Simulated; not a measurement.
# Charge state +1 of Pb_Ga in GaN (F-43m), part 2 of 2

One charge state (+1) of a substitutional impurity in GaN (F-43m), run in a cell of 54 host atoms with 1 Ga taken out and 1 Pb put in.

Plane-wave PAW DFT, r2SCAN; relaxation and single points of a defect supercell at fixed charge in a uniform background.

So far: Starting point; Relaxing the atoms, r2SCAN.

### 3. Single point on the relaxed structure

Level of this step: plane-wave PAW DFT, r2SCAN; single point of a charged defect supercell on the structure relaxed with r2SCAN; PAW set soft_1.

This run also reports how far each state near the gap is spread.

qp1.point/input.yaml reads:

```yaml
crystal:
  checkpoint: "../qp1.relax.run"
  host: checkpoint
total_charge: 1
basis:
  ecutwfc: 500
  xc_grid: 2
hamiltonian:
  xc: r2scan
  pseudopotentials: { kind: paw, paw: { folder: soft_1 } }
kpoints:
  mp_grid: { grid: [2, 2, 2], shift: [0.5, 0.5, 0.5] }
scf:
  occupations: { method: fixed }
  max_iter: 100
output:
  forces: true
  eigenvalues: true
  charged_corrections:
    epsilon: 6.0
    static_epsilon: 10.56
    defect_position: [0.333333, 0.666667, 0.666667]
  eigenstates: { localisation: true }
  populations: true
  band_densities: [{ bands: [v1, v1] }, { bands: [c1, c1] }]
  write_density: true
  write_potential: true
  volumetric_format: npy
checkpoint:
  read: "../qp1.relax.run"
  write: "../qp1.point.run"
  compress: false
  write_wavefunctions: false
  write_every: 100000
```

Launch:

```bash
$ dft run input.yaml --threads 4 --pin off --max-ram 15073MiB --backend cpu --events-out ev --progress --plain --runs-dir out
```

Numbers of over 12 decimals in the logs are rounded to 6 here.

The log of the run:

```text
[...]
crystal.checkpoint: the structure is that of <dir>, a `relax` run, at its step 5: its result, under r2scan at a charge of 1 e; 54 atoms read, 0 with a starting moment; crystal.structure_sha256 for this input is
[...]
Crystal: 54 atoms, lattice volume = 614.353 Å³
Basis set: ecut = 500 eV, 15593 PW (Γ), exchange–correlation on 144×144×144 points (8 copies of the dense FFT grid, shifted against one another)
Bands: 297, of which v1, the nominal top of the filled ones, is band 243 counted from 1 (242 counted from 0)
Symmetry: 1 space group operations
[...]
k-points: 4 of 8 (time reversal used)
[...]
SCF iter   1: F=—  HF=-120902.058303 eV  |F-HF|=—  |Δ(HF+E_count)|=         —  Δρ=1.59e-6  dr2=2.01e-8  dr2_τ=2.82e-10  ethr=1.31e-11  ⟨swp⟩=3.0  Hψ=2926  notcnv=0
[...]
SCF iter   2: F=-120902.058303 eV  HF=-120902.058303 eV  |F-HF|=5.82e-10  |Δ(HF+E_count)|=   2.52e-9  Δρ=1.08e-6  dr2=9.55e-9  dr2_τ=1.30e-10  ethr=4.14e-12  ⟨swp⟩=7.0  Hψ=6223  notcnv=0
SCF 1 converged in 2 iterations: F = -120902.058303 eV  dr2 = 9.55e-9
[...]
SCF converged after 2 iterations
Free energy (F): -120902.058303 eV
[...]
Internal energy: -120902.058303 eV  (E = F + TS)
E sigma→0 (E₀):  -120902.058303 eV
Fermi energy:    9.673281 eV
[...]
--- Forces (eV/Å), atoms counted from 1 ---
  atom   1  Ga     0.00091528     0.00028479     0.00082579
  atom   2  N      0.00077166     0.00039789    -0.00002831
  [... 2 atoms left out ...]
  atom   5  Ga    -0.00059820    -0.00240889     0.00041438
  [... 12 atoms left out ...]
  atom  18  N     -0.00622964    -0.00324872    -0.00157880
  [... 2 atoms left out ...]
  atom  21  Ga    -0.00164151    -0.00068081     0.00094757
  [... 1 atom left out ...]
  atom  23  Ga     0.00117240    -0.00147273     0.00123998
  [... 6 atoms left out ...]
  atom  30  N     -0.00323368    -0.00601501    -0.00284500
  [... 3 atoms left out ...]
  atom  34  N     -0.00077782    -0.00107192    -0.00699253
  atom  35  Pb    -0.00297725     0.00092471    -0.00202526
  atom  36  N      0.00696313     0.00445573     0.00840540
  [... 14 atoms left out ...]
  atom  51  Ga     0.00069713     0.00050635     0.00109381
  [... 1 atom left out ...]
  atom  53  Ga    -0.00316184     0.00036780     0.00156421
  [... 1 atom left out ...]
  max |Σ_I F_I| component: 6.33e-3 eV/Å
--- Charged-cell corrections in eV (Makov–Payne, q = +1.000 e, ε = 6.000 of the electrons, 10.560 with the ions) ---
[...]
E_corr1          = +0.407697  (monopole, q²α_M/2εL)
  F Makov-Payne    = n/a  (the rows are of the electrons' constant alone; dft place-levels tells what screens the charge)
[...]
--- Band table (eV) ---
[...]
[... further k-points left out ...]
--- Löwdin populations: 54 sites ---
  site symbol       q [e]
     0     Ga     12.1498
     1      N      5.7969
  [... 2 atoms left out ...]
     4     Ga     12.1569
  [... 12 atoms left out ...]
    17      N      5.7867
  [... 2 atoms left out ...]
    20     Ga     12.1569
  [... 1 atom left out ...]
    22     Ga     12.1570
  [... 6 atoms left out ...]
    29      N      5.7868
  [... 3 atoms left out ...]
    33      N      5.7867
    34     Pb     12.6599
    35      N      5.7862
  [... 14 atoms left out ...]
    50     Ga     12.1569
  [... 1 atom left out ...]
    52     Ga     12.1570
  [... 1 atom left out ...]
  spilling = 0.001778 (of n_electrons = 486.000000)
--- Band densities, each state counted as filled ---
  window                                       electrons  max residual (eV)  cut levels
  bands: [v1, v1]                               2.000000             1.6e-9           1
  bands: [c1, c1]                               2.000000             1.2e-5           0
```

Run time: 58 s. Hardware: 4 threads of Arm Neoverse V1, shared host; peak memory 4.3 GiB.

States next to the filling edge at the first k-point, on the run's own zero (eigenstates.tsv). The participation number counts the atoms that a state is spread over, of 54; bands count from 0.

```
spin  band  energy (eV)  occupation  participation  largest share on  share
both   237        8.966        2.00           32.8               N16   0.06
both   238        8.966        2.00           32.8               N12   0.06
both   239        9.210        2.00           36.6               N42   0.04
both   240        9.210        2.00           36.6               N20   0.04
both   241        9.673        2.00           35.1                N2   0.04
both   242        9.673        2.00           35.1               N40   0.04
both   243       12.025        0.00           16.2              Pb35   0.15
both   244       13.196        0.00           31.2              Pb35   0.10
both   245       14.201        0.00           44.1              Pb35   0.06
both   246       14.333        0.00           44.7              Pb35   0.06
both   247       14.334        0.00           44.8              Pb35   0.06
```

Under r2SCAN at the first k-point of a 2×2×2 shifted mesh, the highest filled state is spread over 35 of 54 atoms, and the lowest empty one, 2.35 eV above it, is spread over 16 of 54 atoms.

Löwdin populations of the atoms near the centre, and their excess over far atoms of the same element, which can also hold differences between inequivalent host sites (the log counts sites from 0):

```
atom  distance from the centre (Å)  electrons  excess
Pb35                          0.01     12.660       -
 N36                          2.12      5.786  -0.013
 N34                          2.12      5.787  -0.012
 N18                          2.12      5.787  -0.012
 N30                          2.13      5.787  -0.012
Ga23                          3.23     12.157   0.009
Ga21                          3.23     12.157   0.009
Ga53                          3.23     12.157   0.009
```

Smooth density of the highest filled band in the ac plane at fractional y = 0.667, through the centre, with atoms of Ga and Pb within 0.45 Å of it.

Ten steps, logarithmic in the rise over the least value, from '_' (0.00 × 1e-2 Å⁻³) to '@' (1.95 × 1e-2 Å⁻³), each cell a mean:
```
%%**--..--==--::==%%##--..--==--::++@@##==..--==--::++
------..__........::----::........::======::........::
++**++--....____::==++**++--..__..==******++--..__..==
**####**==::..__..==**####**--....--**%%@@%%**--....--
++##%%%%**==--::..::++##%%%%**--....++##@@@@%%**--....
..==##%%##++--====..::++##%%##++--::::++##@@@@##++--::
--..==****++--++++==__..==****++==**++..--**####++++**
@@==..--====::==****==::..--====--%%@@**..--++++==++@@
%%##--..::::....==****++::__......==%%##==..::----::**
====--::________..======--..____..::--==--::____....::
++****++--..__..::----==--::..__::==++****++--..__..--
**%%%%%%**--..__::==****++==::....--**%%%%%%++--....--
==##@@@@%%**--....==**##%%**==::__::++##@@@@%%++--....
..==##@@@@##++--::..==##%%%%**==::::::++%%@@@@##++--::
==__==##%%##++++**--..==##%%##++==**==..==##%%##++==**
@@++..--++**++++@@@@==..==****++==%%@@**..--++**====%%
%%##--..::----::**@@##--..--==--..++@@%%==..::----..++
--==--::__........======::........::====--::__........
++****==::..__..--++****++--..__..==++****++--..__..--
**%%%%##++--....--++##%%##++--....--**%%%%##++--....--
==##@@@@%%**--....==##@@@@%%**--....++##@@@@%%++--....
..++%%@@@@##++--::..==##@@@@%%++--::::++##@@@@##++--::
==..==##%%##++++##++__==##%%%%**++##==..==##%%##++++##
@@++::==****++==%%@@**::==****++++@@@@**..==****++++@@
```
Columns run along a (9.5 Å), rows up along c (9.5 Å). Atoms in or near the plane, at fractional coordinates: Ga at (0.00, 0.01), Ga at (0.00, 0.33), Ga at (0.00, 0.67), Ga at (0.33, 0.01), Ga at (0.33, 0.33), Pb at (0.33, 0.67), Ga at (0.67, 0.00), Ga at (0.67, 0.33), Ga at (0.67, 0.67).

Smooth density of the lowest empty band in the ac plane at fractional y = 0.667, through the centre, with atoms of Ga and Pb within 0.45 Å of it.

Values in Å⁻³, 13 rows by 16 columns, each cell a mean:
```
 0.00  0.00  0.00  0.00  0.00  0.00  0.00  0.00  0.00  0.00  0.00  0.00  0.00  0.00  0.00  0.00
 0.00  0.00  0.00  0.01  0.01  0.00  0.00  0.00  0.01  0.00  0.00  0.00  0.00  0.00  0.00  0.01
 0.00  0.03  0.02  0.02  0.06  0.02  0.02  0.03  0.00  0.01  0.00  0.00  0.00  0.00  0.00  0.01
 0.00  0.01  0.02  0.01  0.03 -0.02  0.02  0.02  0.01  0.00  0.00  0.00  0.00  0.00  0.00  0.00
 0.00  0.00  0.00  0.02  0.05 -0.11  0.02  0.05  0.01  0.00  0.00  0.00  0.00  0.00  0.00  0.00
 0.00  0.00  0.00  0.01  0.04  0.04  0.03  0.04  0.02  0.01  0.00  0.00  0.00  0.00  0.00  0.00
 0.00  0.00  0.00  0.00  0.00  0.00  0.02  0.02  0.00  0.00  0.00  0.00  0.00  0.00  0.00  0.00
 0.00  0.00  0.00  0.00  0.00  0.00  0.01  0.02  0.00  0.00  0.00  0.00  0.00  0.00  0.00  0.00
 0.00  0.00  0.00  0.00  0.00  0.00  0.00  0.00  0.00  0.00  0.00  0.00  0.00  0.00  0.00  0.00
 0.00  0.00  0.00  0.00  0.00  0.00  0.00  0.00  0.01  0.01  0.00  0.00  0.00  0.00  0.00  0.00
 0.00  0.00  0.00  0.00  0.00  0.00  0.00  0.00  0.00  0.00  0.00  0.00  0.00  0.00  0.00  0.00
 0.00  0.00  0.00  0.00  0.00  0.00  0.00  0.00  0.00  0.00  0.00  0.00  0.00  0.00  0.00  0.00
 0.00  0.00  0.00  0.00  0.00  0.00  0.00  0.00  0.00  0.00  0.00  0.00  0.00  0.00  0.00  0.00
```
Columns run along a (9.5 Å), rows up along c (9.5 Å). Atoms in or near the plane, at fractional coordinates: Ga at (0.00, 0.01), Ga at (0.00, 0.33), Ga at (0.00, 0.67), Ga at (0.33, 0.01), Ga at (0.33, 0.33), Pb at (0.33, 0.67), Ga at (0.67, 0.00), Ga at (0.67, 0.33), Ga at (0.67, 0.67).

Valence density in the ac plane at fractional y = 0.667, through the centre, with atoms of Ga and Pb within 0.45 Å of it. It is the smooth field of the valence electrons, not physical close to the nuclei.

Ten steps, logarithmic in the rise over the least value, from '0' (0 e/Å³) to '9' (37 e/Å³), each cell a mean:
```
862000025863100026873100026
332000001332100001342100001
111000000111100000111100000
122100000012210000112110000
122211111112221000122221000
112211233212221112112221122
421111355532111136522221246
951101256653111148972111259
962000135654200015874100026
432000013443200001342100002
111100001222100000111100000
112110000111100000112110000
122221000112210000122221000
112221111112221111112221122
521221246421221136521221246
962111159952111148962111159
873100026973100026984100026
342100002442100001443100001
111100000111100000111100000
112110000112110000112110000
122221000122221000122221000
112221122112221122112221122
521221257632221246521221257
962111149962111159962111159
```
Columns run along a (9.5 Å), rows up along c (9.5 Å). Atoms in or near the plane, at fractional coordinates: Ga at (0.00, 0.01), Ga at (0.00, 0.33), Ga at (0.00, 0.67), Ga at (0.33, 0.01), Ga at (0.33, 0.33), Pb at (0.33, 0.67), Ga at (0.67, 0.00), Ga at (0.67, 0.33), Ga at (0.67, 0.67).

### 4. Results

```yaml
charge: +1
total_moment: none, the run has no spin polarisation
energy_gained_in_the_first_finished_relaxation_of_this_state_as_set_up: 3.12 eV, from the randomly displaced start
largest_displacement_from_the_ideal_sites: 0.18 Å
neighbours_of_pb35: N 2.12, N 2.12, N 2.12, N 2.12, Ga 3.23, Ga 3.24, Ga 3.24, Ga 3.24, Ga 3.24, Ga 3.24, Ga 3.24, Ga 3.24, Ga 3.24, Ga 3.24 Å
correction_by_place_levels_image_charge_and_alignment_r2scan: 0.54 eV
move_of_pb35_off_its_site: 0.00 Å
highest_filled_state_at_the_first_k_point: spread over 35 of 54 atoms
lowest_empty_state_at_the_first_k_point: 2.35 eV above it, spread over 16 of 54 atoms
```

At charge +1 the cell relaxes by 3.12 eV from its start (a figure that depends in part on that start) in its first finished relaxation; after the last one (r2SCAN) atoms stand up to 0.18 Å from the ideal sites; at the first k-point the highest filled state is spread over 35 of 54 atoms and the lowest empty one lies 2.35 eV above it. place-levels (r2SCAN) holds charge +1 at 0 μB (lowest) and 2 μB (2.49 eV over the lowest), and puts (+1/0) at 2.24 eV (no change of the lowest state) above the valence top, with a gap of 2.17 eV. The energy fell by 3.122 eV from the randomly displaced start; against the sites as typed, N36 ends farthest off, by 0.18 Å, once the mean shift is taken out. Against a neutral run at the same places, place-levels reads the difference in charge as narrow (1.12 Å where it is widest against the cell, wide from 1.35 Å); the carrier so read can be that of either run. Limits: r2SCAN makes the gap too small and tends to spread out bound carriers; spin–orbit coupling, which can matter with heavy atoms, is left out.

[Logs are printed without paths, hosts, clocks, repeated set-up lines and the standing remarks that a program may print on its own settings, such as how far it seeks lower states.]

[Hosts, paths, dates, database ids (printed as entryN), source tags and the programs' standing remarks are cut or masked in the printed files.]

[A defect's name tells the site on which it was built; relaxed atoms can leave that site.]

[For some hosts the program warned that the k-mesh of the response run may be too coarse for force constants and the static dielectric constant; such warnings are not shown here.]
